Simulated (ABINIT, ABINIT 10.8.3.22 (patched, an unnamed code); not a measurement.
# BaO (Fm-3m): G0W0 on several meshes in ABINIT

Aim: the GW shift of BaO (Fm-3m) against the k mesh.

Calculated with ABINIT 10.8.3.22 (patched build); LDA and many-body steps on it, plane waves.

Report form: the programs' logs are mostly left out.

The database entry behind the starting cell differs from later determinations by our own check (about 0.7 % short), so it need not match the best structure at ambient conditions.

### 1. The starting structure

The structure is cubic, space group Fm-3m (No. 225). Conventional cell: a = 5.500 Å, b = 5.500 Å, c = 5.500 Å, α = 90.00°, β = 90.00°, γ = 90.00°. Nearest to Ba lie 6 O at 2.75 Å. Nearest to O lie 6 Ba at 2.75 Å. Farther neighbours and most contacts between anions are not listed.

Structure file:

```cif
data_structure
_symmetry_space_group_name_H-M 'Fm-3m'
_symmetry_Int_Tables_number 225
_cell_length_a 5.5000
_cell_length_b 5.5000
_cell_length_c 5.5000
_cell_angle_alpha 90.000
_cell_angle_beta 90.000
_cell_angle_gamma 90.000
_cell_volume 166.38
loop_
_atom_site_label
_atom_site_type_symbol
_atom_site_symmetry_multiplicity
_atom_site_Wyckoff_symbol
_atom_site_fract_x
_atom_site_fract_y
_atom_site_fract_z
_atom_site_occupancy
Ba1 Ba 4 a 0.00000 0.00000 0.00000 1
O1 O 4 b 0.50000 0.00000 0.00000 1
```

The cell and positions come from the Crystallography Open Database and are kept as given unless a step says otherwise. Spin-orbit coupling is left out unless a step names it.

### 2. Empty states on the mesh, 4×4×4 mesh, 112 bands

This step: ABINIT 10.8.3.22 (patched build); DFT, LDA, plane waves, norm-conserving pseudopotentials.

The sums over transitions need many empty states on a uniform mesh; this step solves for them.

File run.abi:

```
acell 3*1.0 Angstrom
rprim 
  -0.000000000000 2.750000000000 2.750000000000
  2.750000000000 -0.000000000000 2.750000000000
  2.750000000000 2.750000000000 -0.000000000000
ntypat 2
znucl 56 8
natom 2
typat 1 2
xred 
  0.000000000000 0.000000000000 0.000000000000
  0.500000000000 0.500000000000 0.500000000000
pp_dirpath "pseudos"
pseudos "Ba.upf, O.upf"
ecut 36
ngkpt 4 4 4
nshiftk 1
shiftk 0 0 0
kptopt 1
chksymbreak 0
iscf -2
irdden 1
istwfk *1
nband 112
nbdbuf 10
tolwfr 1e-09
nstep 60
prtvol 0
indata_prefix "in"
outdata_prefix "out"
tmpdata_prefix "tmp"
```

Command:

```console
$ abinit run.abi > log
```

It took 55 s on 1 MPI rank of Arm Neoverse V1, shared host; peak memory 0.1 GiB.

Numbers from this step:

```yaml
gap: 1.801 eV
k_of_the_valence_top: 0.5, 0.5, 0
k_of_the_conduction_bottom: 0.5, 0.5, 0
least_direct_gap: 1.801 eV
k_points_computed: 8
lowest_point_of_the_top_converged_band_above_the_valence_top: 86.8993 eV
```

On this mesh the gap is 1.801 eV.

The density comes from a self-consistent run that is not shown.

### 3. Screening, 4×4×4 mesh, 46 bands, screening to 114.3 eV

The RPA dielectric matrix is built and inverted for each q.

This step: RPA screening on LDA, plane waves, norm-conserving pseudopotentials.

Edit run.abi of step 2 so:

```diff
@@ -20,10 +20,11 @@
 chksymbreak 0
-iscf -2
-irdden 1
 istwfk *1
-nband 112
-nbdbuf 10
-tolwfr 1e-09
-nstep 60
-prtvol 0
+occopt 1
+irdwfk 1
+optdriver 3
+nband 46
+ecuteps 4.2
+inclvkb 2
+awtr 1
+symchi 1
 indata_prefix "in"
```

Command:

```console
$ abinit run.abi > log
```

Run time: 18 s. Hardware: 1 MPI rank; peak memory 0.2 GiB.

Numbers from this step:

```yaml
eps_infinity_with_local_fields_on_this_mesh_along_the_program_s_q_direction: 4.346
the_same_without_local_fields: 4.821
plasma_frequency: 23.03 eV
plane_waves_in_the_screening_matrix: 113
```

Local fields lower ε∞ by 10 %. On a Γ-centred mesh this coarse the value itself is usually too large, while a short band sum pulls it down.

### 4. 4×4×4

The self-energy is evaluated for the states that the input lists, and the levels follow from it, in one-shot runs by the linearised quasiparticle equation.

This step: G0W0 on LDA, plane waves, norm-conserving pseudopotentials.

Edit run.abi of step 3 so:

```diff
@@ -23,8 +23,17 @@
 irdwfk 1
-optdriver 3
+optdriver 4
 nband 46
+gwcalctyp 0
+ecutsigx 36
+symsigma 1
+nkptgw 2
+kptgw 
+  0.5000000000 0.5000000000 0.0000000000
+  0.0000000000 0.0000000000 0.0000000000
+bdgw 
+  6 10
+  6 12
 ecuteps 4.2
-inclvkb 2
-awtr 1
-symchi 1
+irdscr 1
+ppmodel 1
 indata_prefix "in"
```

Command:

```console
$ abinit run.abi > log
```

It took 7.3 s on 1 MPI rank; peak memory 0.21 GiB.

This step gave:

- G0W0 gap on the points computed: 3.094 eV
- starting gap on the mesh: 1.801 eV
- k of the valence top: 0.5, 0.5, 0
- k of the conduction bottom: 0.5, 0.5, 0
- Z at the valence top: 0.775
- Z at the conduction bottom: 0.847
- least direct G0W0 gap on the computed points: 3.094 eV

The gap on the mesh goes from 1.80 eV to 3.09 eV, a correction of +1.29 eV.

### 5. Empty states on the mesh, 6×6×6 mesh, 50 bands

This step: DFT, LDA, plane waves, norm-conserving pseudopotentials.

Edit run.abi of step 4 so:

```diff
@@ -15,3 +15,3 @@
 ecut 36
-ngkpt 4 4 4
+ngkpt 6 6 6
 nshiftk 1
@@ -20,20 +20,10 @@
 chksymbreak 0
+iscf -2
+irdden 1
 istwfk *1
-occopt 1
-irdwfk 1
-optdriver 4
-nband 46
-gwcalctyp 0
-ecutsigx 36
-symsigma 1
-nkptgw 2
-kptgw 
-  0.5000000000 0.5000000000 0.0000000000
-  0.0000000000 0.0000000000 0.0000000000
-bdgw 
-  6 10
-  6 12
-ecuteps 4.2
-irdscr 1
-ppmodel 1
+nband 50
+nbdbuf 4
+tolwfr 1e-09
+nstep 60
+prtvol 0
 indata_prefix "in"
```

Command:

```console
$ abinit run.abi > log
```

Wall time 37 s (1 MPI rank); peak memory 0.09 GiB.

Numbers from this step:

- gap: 1.801 eV
- k of the valence top: 0.5, 0.5, 0
- k of the conduction bottom: 0.5, 0.5, 0
- least direct gap: 1.801 eV
- k points computed: 16
- lowest point of the top converged band, above the valence top: 43.74 eV

On this mesh the gap is 1.801 eV.

### 6. Screening, 6×6×6 mesh, 46 bands, screening to 114.3 eV

This step: RPA screening on LDA, plane waves, norm-conserving pseudopotentials.

Edit run.abi of step 5 so:

```diff
@@ -20,10 +20,11 @@
 chksymbreak 0
-iscf -2
-irdden 1
 istwfk *1
-nband 50
-nbdbuf 4
-tolwfr 1e-09
-nstep 60
-prtvol 0
+occopt 1
+irdwfk 1
+optdriver 3
+nband 46
+ecuteps 4.2
+inclvkb 2
+awtr 1
+symchi 1
 indata_prefix "in"
```

Command:

```console
$ abinit run.abi > log
```

It took 1.9 min on 1 MPI rank; peak memory 0.34 GiB.

This step gave:

| Quantity | Value |
| --- | --- |
| ε∞ with local fields, on this mesh, along the program's q direction | 4.153 |
| the same without local fields | 4.622 |
| plasma frequency | 23.03 eV |
| plane waves in the screening matrix | 113 |

### 7. 6×6×6

This step: G0W0 on LDA, plane waves, norm-conserving pseudopotentials.

Edit run.abi of step 6 so:

```diff
@@ -23,8 +23,17 @@
 irdwfk 1
-optdriver 3
+optdriver 4
 nband 46
+gwcalctyp 0
+ecutsigx 36
+symsigma 1
+nkptgw 2
+kptgw 
+  0.5000000000 0.5000000000 0.0000000000
+  0.0000000000 0.0000000000 0.0000000000
+bdgw 
+  6 10
+  6 12
 ecuteps 4.2
-inclvkb 2
-awtr 1
-symchi 1
+irdscr 1
+ppmodel 1
 indata_prefix "in"
```

Command:

```console
$ abinit run.abi > log
```

Wall time 13 s (1 MPI rank); peak memory 0.36 GiB.

This step gave:

```yaml
g0w0_gap_on_the_points_computed: 3.125 eV
starting_gap_on_the_mesh: 1.801 eV
k_of_the_valence_top: 0.5, 0.5, 0
k_of_the_conduction_bottom: 0.5, 0.5, 0
z_at_the_valence_top: 0.774
z_at_the_conduction_bottom: 0.847
least_direct_g0w0_gap_on_the_computed_points: 3.125 eV
```

Against G0W0 in ABINIT (4×4×4 mesh, 46 bands, screening to 114.3 eV, Godby-Needs plasmon pole), the gap moves by +0.031 eV.

### 8. Side by side

Times are wall times on 1 MPI rank of Arm Neoverse V1, shared host, good to a factor of about two. A run's time includes the screening step that it read.

```csv
run,mesh,bands,screening cutoff (eV),DFT gap (eV),gap on the mesh (eV),direct (eV),ε∞ used,time
4×4×4,4×4×4,46,114.3,1.801,3.094,3.094,4.35,25 s
6×6×6,6×6×6,46,114.3,1.801,3.125,3.125,4.15,2.1 min
```

### 9. What came out

```
4×4×4        : 3.094 eV
6×6×6        : 3.125 eV
known limits : not at the basis limit; no spin-orbit coupling; coarse k mesh
```

6×6×6: +0.031 eV against 4×4×4. Bands and cutoff are finite, so the gap is not at the basis limit. The miss can reach some tenths of an eV and take either sign; the mesh is an error of its own. In the G0W0 runs levels were corrected at 2 k points alone, so a gap called «on the mesh» is the least over those, and an edge elsewhere would be missed. The 4×4×4 mesh is coarse for this cell, which bears on the long-range parts of exchange and screening. The many-body steps are scalar-relativistic: spin-orbit coupling is not in them.

[Paths, hosts, dates, memory and timing lines, banners, echoed tables and standing remarks are left out of the program output.]

[Logs are printed without paths, hosts, clocks, repeated set-up lines and the standing remarks that a program may print on its own settings, such as how far it seeks lower states.]

[Runs of the session that timed out or met a known fault of the program may be left out.]

[Hosts, paths, dates, database ids (printed as entryN), source tags and the programs' standing remarks are cut or masked in the printed files.]

[G0W0 gaps are taken among the corrected bands and points alone; a level outside them can change the order at an edge.]

[Where the unnamed code stands beside ABINIT at settings called matched, ABINIT's density can come from a denser mesh and the files from another edition; pairs whose starting gaps differed by over 0.03 eV were left out, so agreement reads better than it is.]
